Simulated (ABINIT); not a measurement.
Two runs on Ca3BiN (Pm-3m).

The structure is cubic, space group Pm-3m (No. 221). Conventional cell: a = 4.888 Å, b = 4.888 Å, c = 4.888 Å, α = 90.00°, β = 90.00°, γ = 90.00°. Nearest to Ca lie 2 N at 2.44 Å. Nearest to Bi lie 12 Ca at 3.46 Å. Nearest to N lie 6 Ca at 2.44 Å. Farther neighbours and most contacts between anions are not listed.

```xyz
5
Lattice="4.8884 0.0000 0.0000 0.0000 4.8884 0.0000 0.0000 0.0000 4.8884" Properties=species:S:1:pos:R:3 pbc="T T T"
Ca    0.0000    2.4442    2.4442
Ca    2.4442    0.0000    2.4442
Ca    2.4442    2.4442    0.0000
Bi    0.0000    0.0000    0.0000
N     2.4442    2.4442    2.4442
```

The cell and positions come from the Crystallography Open Database and are kept as given unless a step says otherwise. Spin-orbit coupling is left out unless a run names it.

The first (ABINIT, G0W0 on LDA, norm-conserving files, 2×2×2 mesh, 106 bands, screening to 106.1 eV, Godby-Needs plasmon pole) moved the gap on the mesh from 0.34 eV to 0.83 eV.

Q: What gap does the second give (ABINIT, evGW0 on LDA, norm-conserving files, 2×2×2 mesh, 106 bands, screening to 106.1 eV, Godby-Needs plasmon pole, carried to self-consistency)?

0.93 eV, that is +0.10 eV from the first. Updating the levels in G widens the gap a little.

The 2×2×2 mesh is coarse for this cell, which bears on the long-range parts of exchange and screening.

Where an edge is built on 6p states of lead, bismuth or thallium, scalar-relativistic gaps usually stand too wide, by a few tenths to over one eV.

Wall times in the study that this comes from, which may hold more runs than are used here (ABINIT, LDA, Ca3BiN, 5 atoms, cutoff 36 Ha), all on 4 MPI ranks of Arm Neoverse V2, shared host:

| run | k-mesh | bands | screening cutoff | frequencies | runs | wall time |
| --- | --- | --- | --- | --- | --- | --- |
| SCF | 4×4×4 | – | – | – | 1 | 41 s |
| states at fixed density | 2×2×2 | 116 | – | – | 1 | 30 s |
| screening | 2×2×2 | 106 | 3.9 Ha | plasmon pole | 1 | 23 s |
| G0W0 self-energy | 2×2×2 | 106 | 3.9 Ha | plasmon pole | 1 | 5.3 s |
| evGW0 self-energy, one cycle | 2×2×2 | 106 | 3.9 Ha | plasmon pole | 2 | 39 to 40 s each |

Each time is that of one step. Some steps read the files of earlier runs, which need not all be listed here.

[Paths, hosts, dates, memory and timing lines, banners, echoed tables and standing remarks are left out of the program output.]

[Logs are printed without paths, hosts, clocks, repeated set-up lines and the standing remarks that a program may print on its own settings, such as how far it seeks lower states.]

[Runs of the session that timed out or met a known fault of the program may be left out.]

[Hosts, paths, dates, database ids (printed as entryN), source tags and the programs' standing remarks are cut or masked in the printed files.]

[G0W0 gaps are taken among the corrected bands and points alone; a level outside them can change the order at an edge.]

[Where the unnamed code stands beside ABINIT at settings called matched, ABINIT's density can come from a denser mesh and the files from another edition; pairs whose starting gaps differed by over 0.03 eV were left out, so agreement reads better than it is.]
